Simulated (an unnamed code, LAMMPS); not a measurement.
**What do other settings change for glassy 85GeO2-15Li2O (mol %) (78 atoms)?**

Density of this cell: 3.58 g/cm³. The cell holds 78 atoms: 22 Ge, 8 Li and 48 O. Its edges and angles: a = 10.395 Å, b = 10.395 Å, c = 10.395 Å, α = 90.0°, β = 90.0°, γ = 90.0°. 78 atoms (22 Ge, 8 Li, 48 O) placed at random at 3.6 g/cm³, melted at 4000 K for 10 ps at fixed volume with the Morse and Coulomb pair potential with partial charges (Pedone, Malavasi, Menziani, Cormack and Segre, J. Phys. Chem. B 110, 11780 (2006)). Quenched from 4000 K to 300 K at 30 K/ps and fixed volume, held 10 ps at zero pressure.

Geometry: as built.

Reference run: Kohn-Sham DFT, PBE, PAW (set soft_2), plane waves (unnamed code), cutoff 420 eV, Γ point, fixed occupations.

```
r.m.s. force component                           : 1.105 eV/Å
pressure                                         : 5.254 GPa
gap (highest filled to lowest empty level) : 1.46 eV
SCF cycles                                       : 9
time                                             : 20 s on 4 threads of Arm Neoverse V1, shared host
```

Variants, in no order:
A. charge +1 (smearing 0.025 eV, spin polarised)
B. k-mesh 2×2×2
C. functional BLYP
D. cutoff 600 eV

Q: Order the variants from the smallest to the largest r.m.s. change of the forces.

D, B, C, A.

```
                                         variant  Δ force, r.m.s. (meV/Å)  share of r.m.s. force (%)
                                D. cutoff 600 eV                     1.72                      0.156
                                 B. k-mesh 2×2×2                     10.4                      0.939
                              C. functional BLYP                     57.4                       5.19
A. charge +1 (smearing 0.025 eV, spin polarised)                      199                       18.0
```

[Logs are printed without paths, hosts, clocks, repeated set-up lines and the standing remarks that a program may print on its own settings, such as how far it seeks lower states.]

[Hosts, paths, dates, database ids (printed as entryN), source tags and the programs' standing remarks are cut or masked in the printed files.]
